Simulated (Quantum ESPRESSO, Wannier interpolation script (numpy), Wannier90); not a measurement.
# GaCo: intrinsic spin Hall effect, part 2 of 2

Wanted: a Wannier model of GaCo with spin–orbit coupling and its spin Hall conductivity.

Quantum ESPRESSO and Wannier90; PBE, plane waves, spinors with spin–orbit coupling; Wannier interpolation.

So far. Step 2 (Self-consistent run): The run, held to time reversal, converged; its Fermi energy lies at 18.11 eV on this program's zero.

**7. Check of the interpolation**

Level of this step: PBE plane-wave DFT on spinors with spin-orbit coupling, PseudoDojo norm-conserving fully relativistic potentials; Wannier interpolation (Wannier90).

Before any sum the model is held against the path.

w.win reads:

```
(the same file with)
geninterp = true
```

The run is started by

```console
$ OMP_NUM_THREADS=1 postw90.x w > geninterp.out
```

The log of the run:

```text
[excerpt: banners, tables of k-points and intermediate centres left out]
                                    SYSTEM
                                    ------
                              Lattice Vectors (Ang)
                    a_1     2.878000   0.000000   0.000000
                    a_2     0.000000   2.878000   0.000000
                    a_3     0.000000   0.000000   2.878000
                   Unit Cell Volume:      23.83814  (Ang^3)
                        Reciprocal-Space Vectors (Ang^-1)
                    b_1     2.183178   0.000000   0.000000
                    b_2     0.000000   2.183178   0.000000
                    b_3     0.000000   0.000000   2.183178
 *----------------------------------------------------------------------------*
 |   Site       Fractional Coordinate          Cartesian Coordinate (Ang)     |
 +----------------------------------------------------------------------------+
 | ga   1   0.50000   0.50000   0.50000   |    1.43900   1.43900   1.43900    |
 | co   1   0.00000   0.00000   0.00000   |    0.00000   0.00000   0.00000    |
 *----------------------------------------------------------------------------*
 *-------------------------------- POSTW90 -----------------------------------*
 |  Number of Wannier Functions               :                26             |
 |  Number of electrons per state             :                 1             |
 |  Scissor shift applied to conduction bands :             0.000             |
 |  Number of valence bands                   :       not defined             |
 |  Fermi energy (eV)                         :             0.000             |
 |  Output verbosity (1=low, 5=high)          :                 1             |
 |  Timing Level (1=low, 5=high)              :                 1             |
[... cut ...]
 |  Global interpolation k-points defined     :                 F             |
 *----------------------------------------------------------------------------*
 *----------------------------------------------------------------------------*
 *------------------------Generic Band Interpolation--------------------------*
 |  Compute Properties at given k-points      :                 T             |
 |  Calculate band gradients                  :                 F             |
 |  Write data into a single file             :                 T             |
 *----------------------------------------------------------------------------*
 *---------------------------------- K-MESH ----------------------------------*
 +----------------------------------------------------------------------------+
 |                    Distance to Nearest-Neighbour Shells                    |
 |                    ------------------------------------                    |
 |          Shell             Distance (Ang^-1)          Multiplicity         |
 |          -----             -----------------          ------------         |
 +----------------------------------------------------------------------------+
 | The b-vectors are chosen automatically                                     |
 | The following shells are used:                       1                     |
 +----------------------------------------------------------------------------+
 |                        Shell   # Nearest-Neighbours                        |
 |                        -----   --------------------                        |
 |                          1               6                                 |
 +----------------------------------------------------------------------------+
 | Completeness relation is fully satisfied [Eq. (B1), PRB 56, 12847 (1997)]  |
 +----------------------------------------------------------------------------+
 |                  b_k Vectors (Ang^-1) and Weights (Ang^2)                  |
 |                  ----------------------------------------                  |
 |            No.         b_k(x)      b_k(y)      b_k(z)        w_b           |
 |            ---        --------------------------------     --------        |
 +----------------------------------------------------------------------------+
 |                           b_k Directions (Ang^-1)                          |
 |                           -----------------------                          |
 |            No.           x           y           z                         |
 |            ---        --------------------------------                     |
 +----------------------------------------------------------------------------+
 Reading restart information from file w.chk :
 written on   at 23:59:56 ... done
 *---------------------------------------------------------------------------*
 |                      Generic Band Interpolation routines                  |
 *---------------------------------------------------------------------------*
 |                                All done.                                  |
 *---------------------------------------------------------------------------*
 *===========================================================================*
 *===========================================================================*
 All done: postw90 exiting
```

Wannier model against the run's bands. The electronic bands at the labelled points (eV, zero at the Fermi level; # counts the bands kept):

| point | #7 | #8 | #9 | #10 | #11 | #12 | #13 | #14 |
| --- | --- | --- | --- | --- | --- | --- | --- | --- |
| Γ | -0.80 | -0.80 | -0.80 | -0.80 | -0.69 | -0.69 | 4.93 | 4.93 |
| halfway | -1.38 | -1.38 | -1.30 | -1.30 | -0.75 | -0.75 | 0.90 | 0.90 |
| X | -1.82 | -1.82 | -1.74 | -1.74 | -0.75 | -0.75 | 0.09 | 0.09 |
| halfway | -2.11 | -2.11 | -1.52 | -1.52 | -1.01 | -1.01 | 0.01 | 0.01 |
| M | -2.52 | -2.52 | -1.29 | -1.29 | -1.23 | -1.23 | -0.30 | -0.30 |
| halfway | -1.81 | -1.81 | -1.32 | -1.32 | -1.01 | -1.01 | 1.35 | 1.35 |
| Γ | -0.80 | -0.80 | -0.80 | -0.80 | -0.69 | -0.69 | 4.93 | 4.93 |
| halfway | -1.71 | -1.71 | -1.47 | -1.47 | -1.43 | -1.43 | 3.35 | 3.35 |
| R | -0.25 | -0.25 | -0.25 | -0.25 | 0.54 | 0.54 | 4.03 | 4.03 |
| halfway | -1.65 | -1.65 | -1.25 | -1.25 | -0.54 | -0.54 | 0.17 | 0.17 |
| X | -1.82 | -1.82 | -1.74 | -1.74 | -0.75 | -0.75 | 0.09 | 0.09 |

The same for DFT:

| point | #7 | #8 | #9 | #10 | #11 | #12 | #13 | #14 |
| --- | --- | --- | --- | --- | --- | --- | --- | --- |
| Γ | -0.80 | -0.80 | -0.80 | -0.80 | -0.69 | -0.69 | 4.93 | 4.93 |
| X | -1.83 | -1.83 | -1.74 | -1.74 | -0.75 | -0.75 | 0.06 | 0.06 |
| M | -2.54 | -2.54 | -1.29 | -1.29 | -1.23 | -1.23 | -0.30 | -0.30 |
| Γ | -0.80 | -0.80 | -0.80 | -0.80 | -0.69 | -0.69 | 4.93 | 4.93 |
| R | -0.26 | -0.26 | -0.26 | -0.26 | 0.59 | 0.59 | 3.69 | 3.69 |
| X | -1.83 | -1.83 | -1.74 | -1.74 | -0.75 | -0.75 | 0.06 | 0.06 |

Read from the output:

```
miss along the path near the Fermi energy, r.m.s.  : 0.0192 eV
miss along the path near the Fermi energy, largest : 0.086 eV
```

**8. Interpolation on dense meshes**

The spin Berry curvature peaks sharply where spin–orbit coupling splits states near the Fermi energy, so the sum is repeated on finer meshes, and a temperature smooths the occupation step.

A script takes Wannier90's subspace and gauge as they are, with no iterations of its own, and reads the exact spin matrices. Pairs of states closer than 0.02 eV are damped in the spin and orbital sums (the key broadening serves the optics alone). Meshes are rounded to multiples of the Wannier mesh, and the results are averaged over the point group, which imposes its zeros and equalities. 

berry.in reads:

```
seed = w
model = wannier90
reduce_mesh = true
fermi_energy = 18.10660
temperature = 300
threads = 4
electrons = 12
meshes = 35 35 35  75 75 75  110 110 110
outer_window = 5.76 58.32
frozen_window = 5.76 21.11
broadening = 0.2
```

The run is started by

```console
$ python berry.py berry.in
```

The log of the run:

```text
Wannier interpolation of Berry-phase quantities

 bands 54, functions 26, k-points 125 (5 5 5), neighbours 6
 states in the outer window: 46 to 52; frozen: 12 to 16
 subspace: Omega_I = 17.8337 A^2 [...]; least singular value of the projections 3.60e-01; [...]; share on the trial orbitals 0.9694
 total spread 31.3962 A^2
   n      centre (A)                     spread (A^2)
   1    1.4390    1.4390    1.4390     1.5564
   2    1.4390    1.4390    1.4390     1.5564
   3    1.4390    1.4390    1.4390     1.4570
   4    1.4390    1.4390    1.4390     1.4570
   5    1.4390    1.4390    1.4390     1.4570
   6    1.4390    1.4390    1.4390     1.4570
[...]
sums are averaged over 96 operations of the point group (48 with time reversal)
 Fermi level of the model for 12 electrons at 300 K: 18.0804 eV (-26 meV from the typed one)
 model ready after 5 s

 anomalous Hall conductivity at the Fermi level (S/cm)
   mesh            T = 0: yz          zx          xy    |  T: yz          zx          xy       seconds   points summed
   35   35   35          0.0         0.0         0.0  |         0.0         0.0         0.0      15.7     42875
   75   75   75          0.0         0.0         0.0  |         0.0         0.0         0.0       5.6     15000
  110  110  110          0.0         0.0         0.0  |         0.0         0.0         0.0      16.4     45500
 mesh 35 35 35: spin Hall z:xy x:yz y:zx     140.1     140.1     140.1; orbital    1115.6    1115.6    1115.6; Nernst   0.000   0.000   0.000
 mesh 75 75 75: spin Hall z:xy x:yz y:zx     139.8     139.8     139.8; orbital    1116.1    1116.1    1116.1; Nernst   0.000   0.000   0.000
 mesh 110 110 110: spin Hall z:xy x:yz y:zx     141.1     141.1     141.1; orbital    1118.5    1118.5    1118.5; Nernst   0.000   0.000   0.000
 largest part removed by the averaging on the shifted mesh 35 35 35 (noise of model and mesh): ahc 0, shc 10, ohc 22

 at the Fermi level, T = 300 K: states below 12.000, density of states 1.094 /eV a cell
[...]
plasma energies xx yy zz (eV):    4.056    4.056    4.056
[...]
spin Hall conductivity ((hbar/e) S/cm); rows current, columns field
   x         0.0        0.0        0.0
             0.0        0.0      141.1
             0.0     -141.1        0.0
   y         0.0        0.0     -141.1
             0.0        0.0        0.0
           141.1        0.0        0.0
   z         0.0      141.1        0.0
          -141.1        0.0        0.0
             0.0        0.0        0.0
 orbital (atom-centred) Hall conductivity ((hbar/e) S/cm); rows current, columns field
   x         0.0        0.0        0.0
             0.0        0.0     1118.5
             0.0    -1118.5        0.0
   y         0.0        0.0    -1118.5
             0.0        0.0        0.0
          1118.5        0.0        0.0
   z         0.0     1118.5        0.0
         -1118.5        0.0        0.0
             0.0        0.0        0.0
[...]
done after 43 s
```

It took 43 s on 4 threads; peak memory 0.4 GiB.

Counting electrons on the dense mesh moves the Fermi energy by -26 meV from the typed one; the mesh and smearing of the self-consistent run and the miss of the model all enter. All sums of the script use the moved value.

The model follows the run's bands within 1.5 eV of the Fermi energy to 19 meV r.m.s. and 86 meV at worst, inside the 50 and 400 meV that were set as limits.

On the meshes from coarse to fine the spin Hall component z:xy at 300 K reads 140, 140 and 141 (hbar/e) S/cm. The last step changes it by under 1 %, so at the Fermi energy the sum has settled for this model.

T = 300 K, mesh [110, 110, 110]. Spin Hall conductivity, z:xy = x:yz = y:zx against shift of the Fermi energy, zero at the neutral filling:

| shift of the Fermi energy (eV) | spin Hall conductivity, z:xy = x:yz = y:zx ((hbar/e) S/cm) |
| --- | --- |
| -1.50 | -996 |
| -1.40 | -616 |
| -1.30 | -365 |
| -1.20 | -386 |
| -1.10 | -392 |
| -1.00 | 101 |
| -0.90 | 224 |
| -0.80 | 210 |
| -0.65 | 113 |
| -0.55 | 106 |
| -0.45 | 116 |
| -0.35 | 153 |
| -0.25 | 199 |
| -0.15 | 173 |
| -0.05 | 148 |
| 0.00 | 141 |
| 0.05 | 136 |
| 0.15 | 130 |
| 0.25 | 125 |
| 0.35 | 120 |
| 0.45 | 113 |
| 0.55 | 101 |
| 0.65 | 71.9 |
| 0.80 | 12.1 |
| 0.90 | 11.3 |
| 1.00 | 26.7 |
| 1.10 | 39.9 |
| 1.20 | 49 |
| 1.30 | 60.3 |
| 1.40 | 94.9 |
| 1.50 | 106 |

Lorentzian half width 0.2 eV; sound only where both levels lie in the frozen window. The interband conductivity, Re xx = Re yy = Re zz by photon energy:

photon energy (eV), interband conductivity, Re xx = Re yy = Re zz (S/cm) and a bar from the least value:
```
    0.000       1295 
    0.200       1551 #
    0.400       2188 ##
    0.600       2784 ####
    0.800       3289 #####
    1.000       3836 #######
    1.200       4233 ########
    1.400       4237 ########
    1.600       4095 ########
    1.800       4093 ########
    2.000       4191 ########
    2.200       3979 #######
    2.400       3572 ######
    2.600       3260 #####
    2.800       3011 #####
    3.000       2862 ####
    3.200       2786 ####
    3.400       2759 ####
    3.600       2830 ####
    3.800       3044 #####
    4.000       3545 ######
    4.200       4710 #########
    4.400       6830 ###############
    4.600       8563 ####################
    4.800       8993 #####################
    5.000       8219 ###################
    5.200       7414 #################
    5.400       7977 ##################
    5.600      10643 ##########################
    5.800      12273 ##############################
    6.000      11628 ############################
```

**9. Spin Hall conductivity by postw90**

postw90 gives one component by its own formula, as a check of size and sign.

w.win reads:

```
(the same file with)
berry = true
berry_task = shc
shc_method = qiao
berry_kmesh = 20 20 20
shc_alpha = 1
shc_beta = 2
shc_gamma = 3
kubo_adpt_smr = false
kubo_smr_fixed_en_width = 0.1
fermi_energy_min = 17.1066
fermi_energy_max = 19.1066
fermi_energy_step = 0.1
```

The run is started by

```console
$ OMP_NUM_THREADS=1 mpirun -n 4 postw90.x w > shc.out
```

The log of the run:

```text
[excerpt: banners, tables of k-points and intermediate centres left out]
                                    SYSTEM
                                    ------
                              Lattice Vectors (Ang)
                    a_1     2.878000   0.000000   0.000000
                    a_2     0.000000   2.878000   0.000000
                    a_3     0.000000   0.000000   2.878000
                   Unit Cell Volume:      23.83814  (Ang^3)
                        Reciprocal-Space Vectors (Ang^-1)
                    b_1     2.183178   0.000000   0.000000
                    b_2     0.000000   2.183178   0.000000
                    b_3     0.000000   0.000000   2.183178
 *----------------------------------------------------------------------------*
 |   Site       Fractional Coordinate          Cartesian Coordinate (Ang)     |
 +----------------------------------------------------------------------------+
 | ga   1   0.50000   0.50000   0.50000   |    1.43900   1.43900   1.43900    |
 | co   1   0.00000   0.00000   0.00000   |    0.00000   0.00000   0.00000    |
 *----------------------------------------------------------------------------*
 *-------------------------------- POSTW90 -----------------------------------*
 |  Number of Wannier Functions               :                26             |
 |  Number of electrons per state             :                 1             |
 |  Scissor shift applied to conduction bands :             0.000             |
 |  Number of valence bands                   :       not defined             |
 |  Fermi energy     :      21 steps from   17.107 to   19.107 eV             |
 |  Output verbosity (1=low, 5=high)          :                 1             |
 |  Timing Level (1=low, 5=high)              :                 1             |
[... cut ...]
 +----------------------------------------------------------------------------+
 | Completeness relation is fully satisfied [Eq. (B1), PRB 56, 12847 (1997)]  |
 +----------------------------------------------------------------------------+
 |                  b_k Vectors (Ang^-1) and Weights (Ang^2)                  |
 |                  ----------------------------------------                  |
 |            No.         b_k(x)      b_k(y)      b_k(z)        w_b           |
 |            ---        --------------------------------     --------        |
 +----------------------------------------------------------------------------+
 |                           b_k Directions (Ang^-1)                          |
 |                           -----------------------                          |
 |            No.           x           y           z                         |
 |            ---        --------------------------------                     |
 +----------------------------------------------------------------------------+
 Reading restart information from file w.chk :
 written on   at 23:59:56 ... done
 Reading overlaps from w.mmn in get_AA_R
 Reading spin matrices from w.spn in get_SS_R : Created
 Reading spin matrices from w.spn in get_SHC_R : Created
 Reading overlaps from w.mmn in get_SHC_R
 Properties calculated in module  b e r r y
   * Spin Hall Conductivity
     Qiao's SHC (Phys.Rev.B 98.214402)
     Fermi energy scan
 Calculation started
 Interpolation grid: 20 20 20
 Using fixed smearing
       fixed smearing width    0.100 eV
 Output data files related to Spin Hall conductivity:
   * w-shc-fermiscan.dat
 All done: postw90 exiting
```

T = 0 K, mesh [20, 20, 20]. Table of spin Hall conductivity, z:xy by shift of the Fermi energy, zero at the Fermi energy typed for the model:

| shift of the Fermi energy (eV) | spin Hall conductivity, z:xy ((hbar/e) S/cm) |
| --- | --- |
| -1.000 | 178 |
| -0.900 | 226 |
| -0.800 | 266 |
| -0.700 | 173 |
| -0.600 | 161 |
| -0.500 | 190 |
| -0.400 | 210 |
| -0.300 | 201 |
| -0.200 | 244 |
| -0.100 | 222 |
| 0.000 | 164 |
| 0.100 | 161 |
| 0.200 | 170 |
| 0.300 | 154 |
| 0.400 | 189 |
| 0.500 | 104 |
| 0.600 | 101 |
| 0.700 | 97 |
| 0.800 | 94 |
| 0.900 | -71.8 |
| 1.000 | 21.1 |

The scan is centred on the Fermi energy typed for the model. At zero temperature and on this coarse mesh it is a rough check: at zero shift it gives 164, and the dense sum at 300 K gave 141 for this component, at a Fermi energy moved by -26 meV. The two also damp close pairs of states differently (0.1 and 0.02 eV), which matters where spin–orbit splittings are that small.

**10. A check by hand**

The volume an atom is 11.92 Å³, and its cube root, d = 2.28 Å, serves as a length scale. One conductance quantum over that length gives (e²/h)/d = 3.874×10⁻⁵ S / 2.28×10⁻⁸ cm = 1699 S/cm. The computed 141 (ħ/e) × S/cm is 0.08 of that. For a sample with a resistivity of 50 μΩ cm (σ = 2×10⁴ S/cm, a value assumed for the example) the spin Hall angle, θ = (2e/ħ) σ_s/σ, would be 2 × 141/20000 = 1.4 %; authors who leave out the factor 2 quote half of that.

**11. Results**

| Item | Value |
| --- | --- |
| spin Hall conductivity z:xy (spin:current,field) at 300 K | 141 (hbar/e) S/cm |
| Wannier functions | 26, miss along the path 19 meV r.m.s. near the Fermi energy |

What this shows: The spin Hall conductivity z:xy is 141 (hbar/e) S/cm. Within ±1.0 eV this spin Hall component is largest in size, about 224, with the Fermi energy shifted by -0.90 eV; away from zero shift the mesh wasn't checked. Only the intrinsic part is computed; wherever there are carriers, scattering adds side-jump and skew parts of either sign.

[Logs and program files are shortened in this print: banners, set-up blocks, solver, clock and traceback lines can be left out without a mark of their own.]

[Logs are printed without paths, hosts, clocks, repeated set-up lines and the standing remarks that a program may print on its own settings, such as how far it seeks lower states.]

[Hosts, paths, dates, database ids (printed as entryN), source tags and the programs' standing remarks are cut or masked in the printed files.]

[Where a cell is said to come from a database of computed structures, the database is the Materials Project.]

[Lattice constants of own cells that a recipe calls measured were typed without a cited source.]

[This study's Quantum ESPRESSO runs used version 7.5.]
